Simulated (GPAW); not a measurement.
**TlBr: plasmons and their dispersion**

Wanted: the plasmon energy of TlBr and how it moves with q.

Calculated with GPAW 26.7.0; DFT, PBE, plane-wave PAW (GPAW data sets), scalar-relativistic, RPA, finite momentum transfer.

## Step 1: Set-up

It takes space group Pm-3m (No. 221, cubic). The conventional cell has a = 3.980 Å, b = 3.980 Å, c = 3.980 Å, α = 90.00°, β = 90.00°, γ = 90.00°. Nearest to Tl lie 8 Br at 3.45 Å. Nearest to Br lie 8 Tl at 3.45 Å. Farther neighbours and most contacts between anions are not listed.

As a file:

```cif
data_structure
_symmetry_space_group_name_H-M 'Pm-3m'
_symmetry_Int_Tables_number 221
_cell_length_a 3.9800
_cell_length_b 3.9800
_cell_length_c 3.9800
_cell_angle_alpha 90.000
_cell_angle_beta 90.000
_cell_angle_gamma 90.000
_cell_volume 63.04
loop_
_atom_site_label
_atom_site_type_symbol
_atom_site_symmetry_multiplicity
_atom_site_Wyckoff_symbol
_atom_site_fract_x
_atom_site_fract_y
_atom_site_fract_z
_atom_site_occupancy
Tl1 Tl 1 a 0.00000 0.00000 0.00000 1
Br1 Br 1 b 0.50000 0.50000 0.50000 1
```

## Step 2: Ground state

The self-consistent density comes first; it also tells whether there is a gap, which decides the occupations and the need for a Drude term.

This step: DFT, PBE, plane-wave PAW (GPAW data sets), scalar-relativistic, ground state (GPAW 26.7.0).

gs.py reads:

```python
from ase import Atoms
from ase.dft.bandgap import bandgap
from gpaw import GPAW, PW, FermiDirac

atoms = Atoms(['Tl', 'Br'],
              cell=[[3.980000000000, 0.000000000000, 0.000000000000],
                    [0.000000000000, 3.980000000000, 0.000000000000],
                    [0.000000000000, 0.000000000000, 3.980000000000]],
              scaled_positions=[[0.000000000000, 0.000000000000, 0.000000000000],
                                [0.500000000000, 0.500000000000, 0.500000000000]],
              pbc=[True, True, True])
atoms.calc = GPAW(mode=PW(500), xc='PBE', kpts={'size': (6, 6, 6), 'gamma': True},
                  occupations=FermiDirac(0.05), maxiter=150, txt='gs.txt')
print('energy (eV)', atoms.get_potential_energy())
print('Fermi level (eV)', atoms.calc.get_fermi_level())
print('valence electrons', atoms.calc.get_number_of_electrons())
print('gap (eV)', bandgap(atoms.calc, output=None)[0])
print('direct gap (eV)', bandgap(atoms.calc, direct=True, output=None)[0])
atoms.calc.write('gs.gpw')
```

Command:

```sh
OMP_NUM_THREADS=1 python gs.py
```

Numbers of over 12 decimals in the logs are rounded to 6 here.

The program printed:

```text
__  _  _
 | _ |_)|_||  |
 |__||  | ||/\| - 26.7.0

Versions:
  Python: 3.12.14
  ASE:    3.29.0
  Numpy:  2.5.5
  Scipy:  1.18.1
  Libxc:  7.0.0

Input parameters:
  mode=PW(ecut=500.0),
  kpts=MonkhorstPack(size=(6, 6, 6), gamma=True),
  maxiter=150,
  occupations=Occupations(name='fermi-dirac', width=0.05, fixmagmom=False),
  xc=XC(name='PBE')

Diagonalizing LCAO Hamiltonian
Converting LCAO to pw mode
   .---------.
[...]
|          2 |        -6.949 |     2.000 |
|          3 |        -6.776 |     2.000 |
[...]
|         11 |        10.333 |     0.000 |
|         12 |        10.333 |     0.000 |

Gap: 1.810 eV
Transition (v -> c):
  (s=0, k=10, n=9, [0.50, 0.00, 0.00]) -> (s=0, k=10, n=10, [0.50, 0.00, 0.00])
No difference between direct/indirect transitions

--- standard output ---
energy (eV) -5.754212
Fermi level (eV) 4.070958
valence electrons 20.0
gap (eV) 1.809987
direct gap (eV) 1.809987
[key lines of the parts left out:]
Converged in 8 steps
Free energy:      -5.754212
dipole moment: (-16.491846, -16.491846, -16.491846)  # |e|*Ang
```

Run time: 6.1 s. Hardware: 1 thread of Arm Neoverse V2, shared host; peak memory 0.14 GiB.

Read-outs, printed or worked out from the files:

| Item | Value |
| --- | --- |
| energy | -5.754 eV |
| Fermi energy | 4.071 eV |
| gap on the k-mesh | 1.810 eV |
| direct gap on the mesh | 1.810 eV |
| electrons | 20 |

There is a gap, 1.81 eV on this mesh (points off the mesh can give less).

## Step 3: Bands for the response

The response needs many more empty bands than the density does.

This step: DFT, PBE, plane-wave PAW (GPAW data sets), scalar-relativistic, bands at fixed density (GPAW 26.7.0).

nscf.py reads:

```python
from ase.dft.bandgap import bandgap
from gpaw import GPAW, FermiDirac

calc = GPAW('gs.gpw').fixed_density(kpts={'size': (9, 9, 9), 'gamma': True}, nbands=48, convergence={'bands': 42},
                                    occupations=FermiDirac(0.001), txt='nscf.txt')
print('gap (eV)', bandgap(calc, output=None)[0])
print('direct gap (eV)', bandgap(calc, direct=True, output=None)[0])
print('top band over the Fermi level (eV)', min(calc.get_eigenvalues(kpt=k)[41] for k in range(len(calc.get_ibz_k_points()))) - calc.get_fermi_level())
calc.write('full.gpw', mode='all')
```

Command:

```sh
OMP_NUM_THREADS=1 python nscf.py
```

The program printed:

```text
Diagonalizing LCAO Hamiltonian
Converting LCAO to pw mode
convergence criteria:
- Maximum integral of absolute [eigenst]ate change: 4e-08 eV^2 / valence electron
maximum number of iterations: 150

SCF iterations
|iter     |      energy | eigst |  dens |
|iter:   1||             | +3.69 |       |
|iter:   2||             | +2.32 |       |
|iter:   3||             | +1.36 |       |
[...]
|iter:  12||             | -6.35 |       |
|iter:  13||             | -6.99 |       |
|iter:  14||             | -7.41c|       |
SCF steps: 14
  __  _  _
 | _ |_)|_||  |
 |__||  | ||/\| - 26.7.0

Versions:
  Python: 3.12.14
  ASE:    3.29.0
  Numpy:  2.5.5
  Scipy:  1.18.1
  Libxc:  7.0.0

Input parameters:
  mode=PW(ecut=500.0),
  convergence={'bands': 42},
  gpts=array([21, 21, 21]),
  kpts=MonkhorstPack(size=(9, 9, 9), gamma=True),
  maxiter=150,
  nbands=48,
  occupations=Occupations(name='fermi-dirac', width=0.001, fixmagmom=False),
  parallel={},
  xc=XC(name='PBE')

--- standard output ---
gap (eV) 2.091074
direct gap (eV) 2.091074
top band over the Fermi level (eV) 31.132314
```

Elapsed: 54 s, on 1 thread; peak memory 0.2 GiB.

Read-outs, printed or worked out from the files:

```
gap on the k-mesh      : 2.091 eV
direct gap on the mesh : 2.091 eV
```

## Step 4: Loss at finite momentum

At finite momentum transfer the loss function −Im 1/ε shows plasmons and single-particle transitions.

This step: DFT, PBE, plane-wave PAW (GPAW data sets), scalar-relativistic, RPA, finite momentum transfer (GPAW 26.7.0).

eels.py reads:

```python
import numpy as np
from gpaw.response.df import DielectricFunction

df = DielectricFunction('full.gpw', frequencies={'type': 'nonlinear', 'domega0': 0.03, 'omega2': 8},
                        ecut=60,
                        eta=0.1,
                        nbands=42,
                        txt='df.txt')
for i, q_c in enumerate([[0.1111111111, 0.0000000000, 0.0000000000], [0.2222222222, 0.0000000000, 0.0000000000], [0.4444444444, 0.0000000000, 0.0000000000]]):
    df.get_eels_spectrum(xc='RPA', q_c=np.array(q_c), filename=f'eels_{i}.csv')
```

Command:

```sh
OMP_NUM_THREADS=1 python eels.py
```

The program printed:

```text
Using integrator: PointIntegrator
NonLinearFrequencyDescriptor(from 0.000 to 49.462 eV, 464 points)
Nonperiodic BCs:  [False False False]
Using integrator: PointIntegrator
NonLinearFrequencyDescriptor(from 0.000 to 49.462 eV, 464 points)
Nonperiodic BCs:  [False False False]

Calculating chi0 body with:
    Ground state adapter containing:
    Number of spins: 1
    Number of kpoints: 729
    Number of irreducible kpoints: 35
    Number of completely occupied states: 10
    Number of partially occupied states: 10

    Linear response parametrization:
    q_c: [0.1111111111, 0.0, 0.0]
    Number of frequency points: 464
    Planewave cutoff: 60.0
    Number of bands: 42
    Number of planewaves: 77
    Broadening (eta): 0.1

Integrating chi0 body.

Symmetries of q_c:
    Direct symmetries (Uq -> q): 8
    Indirect symmetries (TUq -> q): 0
In total 8 allowed symmetries.

135 groups of equivalent kpoints. 81.481481% reduction.

Integral kind: spectral function
```

Run time: 28 s. Hardware: 1 thread; peak memory 0.34 GiB.

Numbers from this step:

* centre of weight of the strongest loss peak in the window: 17.41 eV

The loss function −Im 1/ε(q,E) has structure finer than the step of the table below, so its rows give means over 1 eV, whole bins alone (the curve runs from 0 to 29.9 eV). Peaks (eV: height): q = 0.18 Å⁻¹ 8.1: 0.764, 11.9: 0.934, 17.4: 1.86; q = 0.35 Å⁻¹ 8.8: 0.846, 17.4: 1.94; q = 0.70 Å⁻¹ 8.9: 0.828, 17.4: 1.61, 22.7: 0.987.

The momentum lies along (1.00, 0.00, 0.00). Loss function −Im 1/ε(q,E) against energy loss; means over each step:

```tsv
energy loss (eV)	q = 0.18 Å⁻¹	q = 0.35 Å⁻¹	q = 0.70 Å⁻¹
1	0.00152	0.00129	0.00102
2	0.00906	0.00393	0.00237
3	0.0304	0.0228	0.00819
4	0.0576	0.0522	0.0403
5	0.112	0.117	0.0957
6	0.196	0.202	0.192
7	0.272	0.244	0.280
8	0.599	0.562	0.405
9	0.501	0.629	0.684
10	0.541	0.461	0.348
11	0.736	0.562	0.385
12	0.787	0.665	0.368
13	0.628	0.610	0.429
14	0.685	0.638	0.530
15	0.763	0.783	0.622
16	0.757	0.750	0.662
17	1.40	1.36	1.09
18	1.16	1.17	1.05
19	0.861	0.835	0.888
20	0.738	0.734	0.716
21	0.668	0.666	0.767
22	0.603	0.674	0.844
23	0.596	0.648	0.856
24	0.678	0.704	0.751
25	0.652	0.678	0.685
26	0.588	0.597	0.614
27	0.538	0.540	0.572
28	0.415	0.433	0.502
29	0.400	0.402	0.404
```

## Step 5: Results

```json
{
 "centre of weight of the strongest loss peak in the window (loss at finite momentum, q = 0.17 per Å)": "17.4 eV"
}
```

At q = 0.18 Å⁻¹ the loss function has distinct maxima near 11.2 eV, 11.9 eV, 15.0 eV and 17.4 eV. Loss at finite momentum: the centre of weight of the main loss peak, taken over the points above half height, moves from 17.4 eV at q = 0.18 Å⁻¹ to 17.7 eV at 0.70 Å⁻¹. Heights and fine structure depend on the k-mesh and the broadening typed. Spin-orbit coupling is left out although heavy atoms are present. The window ends at 30 eV, and stronger loss can lie above it. Excitons are missing, and the PBE gap sets the onset of loss too low as a rule.

[Machine, clock and banner lines and Python warnings are left out of the logs.]

[Logs are printed without paths, hosts, clocks, repeated set-up lines and the standing remarks that a program may print on its own settings, such as how far it seeks lower states.]

[Hosts, paths, dates, database ids (printed as entryN), source tags and the programs' standing remarks are cut or masked in the printed files.]
